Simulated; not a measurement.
## TlNiF3: parallel and opposed starts

A self-consistent run ends on one state, which hangs on the start. Several orders of TlNiF3 are therefore started and their energies compared.

Main program and level: unnamed code; LDA with U = 6 eV on Ni d; plane-wave spin-polarised DFT, collinear, default PAW files, self-consistent single point.

**1. The structure**

It takes space group Pm-3m (No. 221, cubic). The conventional cell has a = 4.087 Å, b = 4.087 Å, c = 4.087 Å, α = 90.00°, β = 90.00°, γ = 90.00°. Nearest to Tl lie 12 F at 2.89 Å. Nearest to Ni lie 6 F at 2.04 Å. Nearest to F lie 2 Ni at 2.04 Å. Farther neighbours and most contacts between anions are not listed.

**2. Run 1 (ferro +)**

The density is converged from the given moments; the state reached depends on that start.

All moments start parallel, the simplest order.

File input.yaml:

```yaml
crystal:
  lattice:
    - [4.0873575233, 0.0, 0.0]
    - [0.0, 4.0873575233, 0.0]
    - [0.0, 0.0, 4.0873575233]
  atoms:
    - { symbol: Tl, position: [0.5, 0.5, 0.5] }
    - { symbol: Ni, position: [0.0, 0.0, 0.0], spin: 2.0 }
    - { symbol: F, position: [0.5, 0.0, 0.0] }
    - { symbol: F, position: [0.0, 0.5, 0.0] }
    - { symbol: F, position: [0.0, 0.0, 0.5] }
magnetization:
  spin_polarized: true
kpoints:
  mp_grid: { grid: [8, 8, 8] }
hamiltonian:
  xc: lda
  hubbard:
    sites: [{ species: Ni, l: d, u_eff: 6.0 }]
    projectors: ortho-atomic
scf:
  occupations: { method: fermi_dirac, width: 0.05 }
checkpoint:
  write: ground.run
  compress: false
  write_wavefunctions: false
  write_every: 100000
```

Command:

```
> dft run input.yaml --threads 4 --pin off --max-ram 8192MiB --backend cpu --events-out ev --progress --plain --runs-dir out
```

Numbers of over 12 decimals in the logs are rounded to 6 here.

Log:

```text
Engine: dft, aarch64-unknown-linux-gnu
Pseudopotentials: kind: paw
Pseudopotential: Tl, paw, valence charge 13, recommended cutoff 420 eV (normal), Tl.paw
Pseudopotential: Ni, paw, valence charge 18, recommended cutoff 420 eV (normal), Ni.paw
Pseudopotential: F, paw, valence charge 7, recommended cutoff 420 eV (normal), F.paw
Functional definition: SPW92
  exchange = slater_x
  correlation = pw_c
Crystal: 5 atoms, lattice volume = 68.285 Å³
Basis set: ecut = 420 eV, 1357 PW (Γ)
Bands: 33, of which v1, the nominal top of the filled ones, is band 26 counted from 1 (25 counted from 0)
Symmetry: 48 space group operations
Space group: Pm-3m (ITA 221), of the structure as read, at distance tolerance 4.1e-5 Å
Magnetic group: BNS 221.92 (UNI 1594), of the structure as read, at distance tolerance 4.1e-5 Å
k-points: 35 of 512
Non-local potential: Tl, projectors of the file, l = 0: 2, l = 1: 2, l = 2: 2, l = 3: 1
Non-local potential: Ni, projectors of the file, l = 0: 3, l = 1: 2, l = 2: 3, l = 3: 1
Non-local potential: F, projectors of the file, l = 0: 2, l = 1: 2, l = 2: 1
PAW form: soft (Blöchl's): semilocal exchange-correlation on the pseudo side does not see the compensation charge
PAW frozen core: Tl, regenerated for the run's functional, and the local potential with it (the file was generated under x = pbe(κ = 0.804, μ = 0.219515), c = pbe(β = 0.066725))
PAW frozen core: Ni, regenerated for the run's functional, and the local potential with it (the file was generated under x = pbe(κ = 0.804, μ = 0.219515), c = pbe(β = 0.066725))
PAW frozen core: F, regenerated for the run's functional, and the local potential with it (the file was generated under x = pbe(κ = 0.804, μ = 0.219515), c = pbe(β = 0.066725))
PAW one-centre angular grid: Tl, 590 points (default); XC on 64 Gauss nodes
PAW one-centre angular grid: Ni, 590 points (default); XC on 64 Gauss nodes
PAW one-centre angular grid: F, 110 points (default); XC on 64 Gauss nodes
Initial density: superposition of atomic densities (chi_scale 0.1, normalization cell, long waves kept (reshape's long-wave potential 0.05 eV rms))
Starting moments: Σ|m| = 2 μB on 1 of 5 sites
Initial wavefunctions: pseudopotential atomic-orbital guess
Functional: x = slater, c = lda
SCF iter   1: F=—  HF=-19316.773532 eV  |F-HF|=—  |Δ(HF+E_count)|=         —  Δρ=3.10e-1 (↑1.42e-1 ↓3.10e-1)  dr2=1.04e2  dr2_m=7.26e0  M=0.399 μB ∫|m|=0.418 μB  β_m=0.30  ethr=3.10e-3  ⟨swp⟩=6.4  Hψ=9273  notcnv=0  defer=3
preconditioner: auto → Kerker (q_TF=auto, 2.607 Å⁻¹)  [metal: Δε(μ)=0.015 eV  Ē_g=15.450 eV  σ=0.050 eV  W_gap=0.07  n_scr=18 (ndim 8)  ℏωp=29.8 eV  f_vac=0.000  D(μ)=8.64/eV (n_scr^D=122)]
spin=Collinear: Kerker preconditioning applied to the charge; magnetization (m = ρ↑ − ρ↓) channel mixes plain (no charge-response kernel on spin).
SCF iter   2: F=—  HF=-19299.019229 eV  |F-HF|=—  |Δ(HF+E_count)|=    1.78e1  Δρ=5.21e-2 (↑3.80e-2 ↓5.21e-2)  dr2=3.84e0  dr2_m=1.92e-1  M=1.455 μB ∫|m|=1.458 μB  β_m=0.30  ethr=3.10e-3  ⟨swp⟩=3.9  Hψ=6223  notcnv=0  defer=139
SCF iter   3: F=—  HF=-19298.475925 eV  |F-HF|=—  |Δ(HF+E_count)|=   5.43e-1  Δρ=5.01e-2 (↑2.61e-2 ↓5.01e-2)  dr2=1.60e0  dr2_m=4.44e-1  M=1.843 μB ∫|m|=1.855 μB  β_m=1.00  ethr=3.10e-3  ⟨swp⟩=2.2  Hψ=4939  notcnv=0  defer=148
SCF iter   4: F=—  HF=-19298.765439 eV  |F-HF|=—  |Δ(HF+E_count)|=   2.90e-1  Δρ=1.72e-2 (↑1.72e-2 ↓1.62e-2)  dr2=3.86e-1  dr2_m=9.70e-2  M=2.000 μB ∫|m|=2.026 μB  β_m=1.00  ethr=3.09e-3  ⟨swp⟩=2.5  Hψ=5005  notcnv=0  defer=149
SCF iter   5: F=—  HF=-19299.264255 eV  |F-HF|=—  |Δ(HF+E_count)|=   4.99e-1  Δρ=1.38e-2 (↑5.82e-3 ↓1.38e-2)  dr2=2.40e-1  dr2_m=2.12e-2  M=2.000 μB ∫|m|=2.034 μB  β_m=1.00  ethr=7.43e-4  ⟨swp⟩=2.1  Hψ=3917  notcnv=0  defer=149
SCF iter   6: F=—  HF=-19299.555994 eV  |F-HF|=—  |Δ(HF+E_count)|=   2.92e-1  Δρ=6.29e-3 (↑5.00e-3 ↓6.29e-3)  dr2=1.23e-1  dr2_m=1.37e-3  M=2.000 μB ∫|m|=2.031 μB  β_m=0.30  ethr=4.62e-4  ⟨swp⟩=2.0  Hψ=3178  notcnv=0  defer=148
Mixer restart at iter 6: flushing history
spin-set hold released at iteration 6 (site moments contracting): the magnetisation degrees of freedom join the quasi-Newton model from the next iteration; the mixer history was flushed
SCF iter   7: F=—  HF=-19299.761805 eV  |F-HF|=—  |Δ(HF+E_count)|=   2.06e-1  Δρ=5.80e-3 (↑3.42e-3 ↓5.80e-3)  dr2=9.32e-2  dr2_m=3.27e-3  M=2.000 μB ∫|m|=2.031 μB  β_m=0.65  ethr=2.37e-4  ⟨swp⟩=2.0  Hψ=2367  notcnv=0  defer=148
SCF iter   8: F=—  HF=-19299.967439 eV  |F-HF|=—  |Δ(HF+E_count)|=   2.06e-1  Δρ=2.63e-3 (↑2.63e-3 ↓2.09e-3)  dr2=2.55e-2  dr2_m=6.12e-4  M=2.000 μB ∫|m|=2.028 μB  β_m=0.70  ethr=1.79e-4  ⟨swp⟩=2.2  Hψ=4616  notcnv=0  defer=147
SCF iter   9: F=—  HF=-19299.961365 eV  |F-HF|=—  |Δ(HF+E_count)|=   6.07e-3  Δρ=1.36e-3 (↑1.35e-3 ↓1.36e-3)  dr2=1.03e-2  dr2_m=1.88e-5  M=2.000 μB ∫|m|=2.027 μB  β_m=0.85  ethr=4.91e-5  ⟨swp⟩=2.2  Hψ=3299  notcnv=0  defer=147
SCF iter  10: F=—  HF=-19299.957336 eV  |F-HF|=—  |Δ(HF+E_count)|=   4.03e-3  Δρ=6.53e-4 (↑5.01e-4 ↓6.53e-4)  dr2=1.86e-3  dr2_m=3.29e-5  M=2.000 μB ∫|m|=2.025 μB  β_m=0.93  ethr=1.99e-5  ⟨swp⟩=2.1  Hψ=3346  notcnv=0  defer=147
SCF iter  11: F=—  HF=-19299.956480 eV  |F-HF|=—  |Δ(HF+E_count)|=   8.56e-4  Δρ=1.96e-4 (↑1.96e-4 ↓1.40e-4)  dr2=5.21e-5  dr2_m=1.55e-6  M=2.000 μB ∫|m|=2.026 μB  β_m=0.96  ethr=3.58e-6  ⟨swp⟩=2.2  Hψ=3218  notcnv=0  defer=147
SCF iter  12: F=—  HF=-19299.956481 eV  |F-HF|=—  |Δ(HF+E_count)|=   1.19e-6  Δρ=6.46e-5 (↑5.98e-5 ↓6.46e-5)  dr2=8.30e-6  dr2_m=4.02e-8  M=2.000 μB ∫|m|=2.026 μB  β_m=0.94  ethr=1.00e-7  ⟨swp⟩=2.1  Hψ=3726  notcnv=0  defer=146
SCF iter  13: F=—  HF=-19299.956481 eV  |F-HF|=—  |Δ(HF+E_count)|=   1.55e-9  Δρ=7.94e-5 (↑6.68e-5 ↓7.94e-5)  dr2=6.86e-6  dr2_m=6.99e-8  M=2.000 μB ∫|m|=2.026 μB  β_m=0.73  ethr=1.60e-8  ⟨swp⟩=2.0  Hψ=3985  notcnv=0  defer=146
SCF iter  14: F=—  HF=-19299.956479 eV  |F-HF|=—  |Δ(HF+E_count)|=   2.58e-6  Δρ=2.65e-5 (↑2.34e-5 ↓2.65e-5)  dr2=7.59e-7  dr2_m=6.22e-9  M=2.000 μB ∫|m|=2.026 μB  β_m=0.87  ethr=1.32e-8  ⟨swp⟩=2.0  Hψ=3791  notcnv=0  defer=146
SCF iter  15: F=-19299.956478 eV  HF=-19299.956478 eV  |F-HF|=7.41e-8  |Δ(HF+E_count)|=   3.21e-7  Δρ=7.82e-6 (↑6.54e-6 ↓7.82e-6)  dr2=6.44e-8  dr2_m=8.69e-10  M=2.000 μB ∫|m|=2.026 μB  ethr=1.92e-10  ⟨swp⟩=1.7  Hψ=6552  notcnv=0
SCF 1 converged in 15 iterations: F = -19299.956478 eV  dr2 = 6.44e-8
  greatest PAW one-centre occupation: 1.003 electrons in one spin orbital (limit 2), on the Ni atom at site 1 (counted from 0), in its partial waves of l = 1
Symmetry: 8 space group operations
k-points: 90 of 512
Initial density: read from a saved state, or passed on in memory by an earlier SCF of this step, an earlier step, the calling program or the single point that the run made first
Starting moments: Σ|m| = 2 μB on 1 of 5 sites; this step starts from the density that it was given
Initial wavefunctions: those read from a saved state, or passed on in memory by an earlier step or the calling program
iter 1 solved again at ethr=1.23e-10 eV; its pass at ethr=1.92e-6 eV (dr2=6.42e-8 eV) is discarded
SCF iter   1: F=—  HF=-19299.956478 eV  |F-HF|=—  |Δ(HF+E_count)|=         —  Δρ=7.81e-6 (↑6.54e-6 ↓7.81e-6)  dr2=6.42e-8  dr2_m=8.69e-10  M=2.000 μB ∫|m|=2.026 μB  ethr=1.23e-10  ⟨swp⟩=1.0  Hψ=29352  notcnv=0
preconditioner: auto → Resta (q_TF=auto, 2.607 Å⁻¹)  ε∞=4.9  [insulator: Δε(μ)=2.529 eV  Ē_g=15.119 eV  σ=0.050 eV  W_gap=1.00  n_scr=18 (ndim 8)  ℏωp=29.8 eV  f_vac=0.015  D(μ)=0.00/eV (n_scr^D=0)  ε∞_Penn≈4.9]
spin=Collinear: Resta preconditioning applied to the charge; magnetization (m = ρ↑ − ρ↓) channel mixes plain (no charge-response kernel on spin).
an SCF along what the orbitals of the run's state read of its open shells (or to have them read: on a GPU, or by another smearing), with 40 of the crystal's symmetry operations given up (90 k-points in place of 35), reached no lower state that the run goes on to. This is no proof of a minimum
SCF converged after 15 iterations
Magnetization: 2.0000 μB (27.0000 up, 25.0000 down)
Absolute magnetization: 2.0246 μB (∫|ρ↑−ρ↓|, with the PAW one-centre terms)
Spin contamination: 0.0016 ħ² per cell (⟨S²⟩ above its minimum at these occupations)
Per-site moments (μB) at R_I (Å): [(-0.000905807, 1.192207), (1.761034, 0.843017), (0.053117, 0.843017), (0.053117, 0.843017), (0.053117, 0.843017)]
Free energy (F): -19299.956478 eV
Harris-Foulkes:  -19299.956478 eV  (|F-HF|=7.41e-8)
Internal energy: -19299.956478 eV  (E = F + TS)
E sigma→0 (E₀):  -19299.956478 eV
Fermi energy:    7.763906 eV
--- Per-component energies (eV) ---
  E_band       = -557.199900
  E_kinetic    = 1217.566242
  E_local      = -7258.045427  (includes V_loc(G=0)·N_el)
  E_nonlocal   = 1193.903227
  E_hartree    = 2929.407638
  E_xc         = -543.551012
  E_vxc        = -549.987962  (∫ρ·V_xc dr)
  E_hubbard    = 0.610799  (on-site DFT+U / exact-exchange correction)
  E_vhub       = -23.385406  (the Hubbard potential's part of the band-sum identity)
  E_paw        = -11991.082537  (= ΣΔE_a)
  E_vpaw       = -996.089221  (= ΣTr[D̂ρ^β])
  E_aug_tail   = 0.007071  (compensation charges beyond the density's cutoff)
  E_ewald      = -4849.404795
  E_core_change = 0.632315  (= ΣΔE_core)
  E_smearing   = -0.000000  (= −TS)
  E_closure    = 0.000000  (closes the sum)
  Σ components = -19299.956478   (vs F -19299.956478, Δ=0.00e0)
Occupation matrices written to <dir>
```

Wall time 11 s (4 threads of Arm Neoverse V1, shared host); peak memory 0.89 GiB.

The column dr2 measures how far the density is from self-consistency, as an energy; F and HF (Harris–Foulkes) agree once it is small.

Site moment by atom:

```
atom  site moment (μB)
 Tl1              0.00
 Ni2              1.76
  F3              0.05
  F4              0.05
  F5              0.05
```

The run ends ferromagnetic, with moments up to 1.76 μB.

**3. Start 2: antiferro q=(1/2,1/2,1/2) +−**

Wavevectors q are in fractions of the reciprocal vectors of the first cell as typed.

Now an order with opposed moments, at the same cutoff and smearing.

To compare like with like, the orbital state of the lowest run so far is carried over.

This order needs a doubled cell of 10 atoms.

File input.yaml:

```yaml
crystal:
  lattice:
    - [8.1747150466, 0.0, 0.0]
    - [4.0873575233, 4.0873575233, 0.0]
    - [4.0873575233, 0.0, 4.0873575233]
  atoms:
    - { symbol: Tl, position: [0.75, 0.5, 0.5] }
    - { symbol: Tl, position: [0.25, 0.5, 0.5] }
    - { symbol: Ni, position: [0.0, 0.0, 0.0], spin: 2.0 }
    - { symbol: Ni, position: [0.5, 0.0, 0.0], spin: -2.0 }
    - { symbol: F, position: [0.25, 0.0, 0.0] }
    - { symbol: F, position: [0.75, 0.0, 0.0] }
    - { symbol: F, position: [0.75, 0.5, 0.0] }
    - { symbol: F, position: [0.25, 0.5, 0.0] }
    - { symbol: F, position: [0.75, 0.0, 0.5] }
    - { symbol: F, position: [0.25, 0.0, 0.5] }
magnetization:
  spin_polarized: true
kpoints:
  mp_grid: { grid: [4, 8, 8] }
hamiltonian:
  xc: lda
  hubbard:
    occupation_matrices:
      a1_more:
        matrix:
          - [0.9977, 0.0, 0.0, 0.0, 0.0]
          - [0.0, 0.998, 0.0, 0.0, 0.0]
          - [0.0, 0.0, 0.998, 0.0, 0.0]
          - [0.0, 0.0, 0.0, 0.9977, 0.0]
          - [0.0, 0.0, 0.0, 0.0, 0.998]
      a1_less:
        matrix:
          - [0.1072, 0.0, 0.0, 0.0, 0.0]
          - [0.0, 0.998, 0.0, 0.0, 0.0]
          - [0.0, 0.0, 0.998, 0.0, 0.0]
          - [0.0, 0.0, 0.0, 0.1072, 0.0]
          - [0.0, 0.0, 0.0, 0.0, 0.998]
    sites:
      - { site: 2, l: d, u_eff: 6.0, starting_ns: [{ spin: up, occupation_matrix: a1_more }, { spin: down, occupation_matrix: a1_less }] }
      - { site: 3, l: d, u_eff: 6.0, starting_ns: [{ spin: up, occupation_matrix: a1_less }, { spin: down, occupation_matrix: a1_more }] }
    projectors: ortho-atomic
scf:
  occupations: { method: fermi_dirac, width: 0.05 }
  lower_state_search: "off"
checkpoint:
  write: ground.run
  compress: false
  write_wavefunctions: false
  write_every: 100000
```

Log:

```text
[...]
Crystal: 10 atoms, lattice volume = 136.571 Å³
Basis set: ecut = 420 eV, 2685 PW (Γ)
Bands: 65, of which v1, the nominal top of the filled ones, is band 52 counted from 1 (51 counted from 0)
Symmetry: 48 space group operations
[...]
k-points: 19 of 256
[...]
Starting moments: Σ|m| = 4 μB on 2 of 10 sites
Starting magnetic order: antiferromagnet; a translation exchanges its spin sublattices: spin-degenerate at every k-point
[...]
SCF iter   1: F=—  HF=-38629.054149 eV  |F-HF|=—  |Δ(HF+E_count)|=         —  Δρ=2.35e-1 (↑2.35e-1 ↓2.35e-1)  dr2=1.97e2  dr2_m=1.34e1  M=0.000 μB ∫|m|=0.375 μB  β_m=0.30  ethr=3.10e-3  ⟨swp⟩=5.2  Hψ=4309  notcnv=0  defer=39
[...]
SCF iter  13: F=-38600.050162 eV  HF=-38600.050162 eV  |F-HF|=1.31e-10  |Δ(HF+E_count)|=   4.50e-9  Δρ=2.68e-7 (↑2.68e-7 ↓2.68e-7)  dr2=3.88e-10  dr2_m=6.47e-12  M=0.000 μB ∫|m|=3.782 μB  ethr=1.36e-11  ⟨swp⟩=1.0  Hψ=3411  notcnv=0
SCF 1 converged in 13 iterations: F = -38600.050162 eV  dr2 = 3.88e-10
[...]
SCF converged after 13 iterations
an eigenvalue changed by more than its tolerance at an iteration that met the thresholds in force, so the SCF went on 1 time: the last check found none over its tolerance
Magnetization: 0.0000 μB (52.0000 up, 52.0000 down)
Absolute magnetization: 3.7802 μB (∫|ρ↑−ρ↓|, with the PAW one-centre terms)
[...]
Per-site moments (μB) at R_I (Å): [(-2.2805749256437484e-17, 1.192207), (2.280574925643746e-17, 1.192207), (1.722787, 0.843017), (-1.722787, 0.843017), (-3.79072240305318e-17, 0.843017), (3.244987714474316e-16, 0.843017), (-1.2959632813109126e-17, 0.843017), (1.2959632813109121e-17, 0.843017), (-1.6535466114698925e-17, 0.843017), (1.653546611469895e-17, 0.843017)]
Free energy (F): -38600.050162 eV
[...]
Internal energy: -38600.050162 eV  (E = F + TS)
E sigma→0 (E₀):  -38600.050162 eV
Fermi energy:    7.874714 eV
[...]
--- Specified on-site occupations, and those of the state reported ---
  electrons in the specified blocks: 16.3956 specified, 16.4529 found
  site 3 (l=d) ↑: largest change of an orbital's occupation 0.0144; electrons 3.2084 specified, 3.2374 found; spectral distance 0.0204
  site 2 (l=d) ↓: largest change of an orbital's occupation 0.0144; electrons 3.2084 specified, 3.2374 found; spectral distance 0.0204
[...]
Occupation matrices written to <dir>
```

It took 4.6 s on 4 threads; peak memory 0.73 GiB.

Site moment by atom:

```
atom  site moment (μB)
 Tl1              0.00
 Tl2              0.00
 Ni3              1.72
 Ni4             -1.72
  F5              0.00
  F6              0.00
  F7              0.00
  F8              0.00
  F9              0.00
 F10              0.00
```

The run ends antiferromagnetic, with moments up to 1.72 μB, 13.7 meV an atom below the first run in free energy.

**4. Order 3, typed as antiferro q=(0,0,1/2) +−**

The density is converged from the given moments; the state reached depends on that start.

To compare like with like, the orbital state of the lowest run so far is carried over.

The cell is doubled to 10 atoms to hold this order.

This run holds the same structure in another cell (a 8.175 → 4.087 Å, b 5.780 → 4.087 Å, c 5.780 → 8.175 Å, α 60.0 → 90.0°, β 45.0 → 90.0°, γ 45.0 → 90.0°).

File input.yaml:

```yaml
crystal:
  lattice:
    - [4.0873575233, 0.0, 0.0]
    - [0.0, 4.0873575233, 0.0]
    - [0.0, 0.0, 8.1747150466]
  atoms:
    - { symbol: Tl, position: [0.5, 0.5, 0.25] }
    - { symbol: Tl, position: [0.5, 0.5, 0.75] }
    - { symbol: Ni, position: [0.0, 0.0, 0.0], spin: 2.0 }
    - { symbol: Ni, position: [0.0, 0.0, 0.5], spin: -2.0 }
    - { symbol: F, position: [0.5, 0.0, 0.0] }
    - { symbol: F, position: [0.5, 0.0, 0.5] }
    - { symbol: F, position: [0.0, 0.5, 0.0] }
    - { symbol: F, position: [0.0, 0.5, 0.5] }
    - { symbol: F, position: [0.0, 0.0, 0.25] }
    - { symbol: F, position: [0.0, 0.0, 0.75] }
magnetization:
  spin_polarized: true
kpoints:
  mp_grid: { grid: [8, 8, 4] }
hamiltonian:
  xc: lda
  hubbard:
    occupation_matrices:
      a1_more:
        matrix:
          - [0.9957, 0.0, 0.0, 0.0, 0.0]
          - [0.0, 0.998, 0.0, 0.0, 0.0]
          - [0.0, 0.0, 0.998, 0.0, 0.0]
          - [0.0, 0.0, 0.0, 0.9957, 0.0]
          - [0.0, 0.0, 0.0, 0.0, 0.998]
      a1_less:
        matrix:
          - [0.1216, 0.0, 0.0, 0.0, 0.0]
          - [0.0, 0.998, 0.0, 0.0, 0.0]
          - [0.0, 0.0, 0.998, 0.0, 0.0]
          - [0.0, 0.0, 0.0, 0.1216, 0.0]
          - [0.0, 0.0, 0.0, 0.0, 0.998]
    sites:
      - { site: 2, l: d, u_eff: 6.0, starting_ns: [{ spin: up, occupation_matrix: a1_more }, { spin: down, occupation_matrix: a1_less }] }
      - { site: 3, l: d, u_eff: 6.0, starting_ns: [{ spin: up, occupation_matrix: a1_less }, { spin: down, occupation_matrix: a1_more }] }
    projectors: ortho-atomic
scf:
  occupations: { method: fermi_dirac, width: 0.05 }
  lower_state_search: "off"
checkpoint:
  write: ground.run
  compress: false
  write_wavefunctions: false
  write_every: 100000
```

Log:

```text
[...]
Crystal: 10 atoms, lattice volume = 136.571 Å³
Basis set: ecut = 420 eV, 2699 PW (Γ)
Bands: 65, of which v1, the nominal top of the filled ones, is band 52 counted from 1 (51 counted from 0)
Symmetry: 16 space group operations
[...]
k-points: 45 of 256
[...]
Starting moments: Σ|m| = 4 μB on 2 of 10 sites
[...]
Free energy (F): -38599.962351 eV
[...]
Internal energy: -38599.962351 eV  (E = F + TS)
E sigma→0 (E₀):  -38599.962351 eV
Fermi energy:    7.786194 eV
[...]
--- Specified on-site occupations, and those of the state reported ---
  electrons in the specified blocks: 16.4452 specified, 16.4218 found
[...]
Occupation matrices written to <dir>
[key lines of the parts left out:]
SCF converged after 14 iterations
Magnetization: 0.0000 μB (52.0000 up, 52.0000 down)
```

Wall time 12 s (4 threads); peak memory 0.95 GiB; 48 s of CPU time.

Site moment by atom:

```
atom  site moment (μB)
 Tl1              0.00
 Tl2              0.00
 Ni3              1.75
 Ni4             -1.75
  F5              0.05
  F6             -0.05
  F7              0.05
  F8             -0.05
  F9              0.00
 F10              0.00
```

The run ends antiferromagnetic, with moments up to 1.75 μB, 4.94 meV an atom below the first run in free energy.

[end of part 1 of 2]

[Logs and program files are shortened in this print: banners, set-up blocks, solver, clock and traceback lines can be left out without a mark of their own.]

[Logs are printed without paths, hosts, clocks, repeated set-up lines and the standing remarks that a program may print on its own settings, such as how far it seeks lower states.]

[Hosts, paths, dates, database ids (printed as entryN), source tags and the programs' standing remarks are cut or masked in the printed files.]

[Where a cell is said to come from a database of computed structures, the database is the Materials Project.]
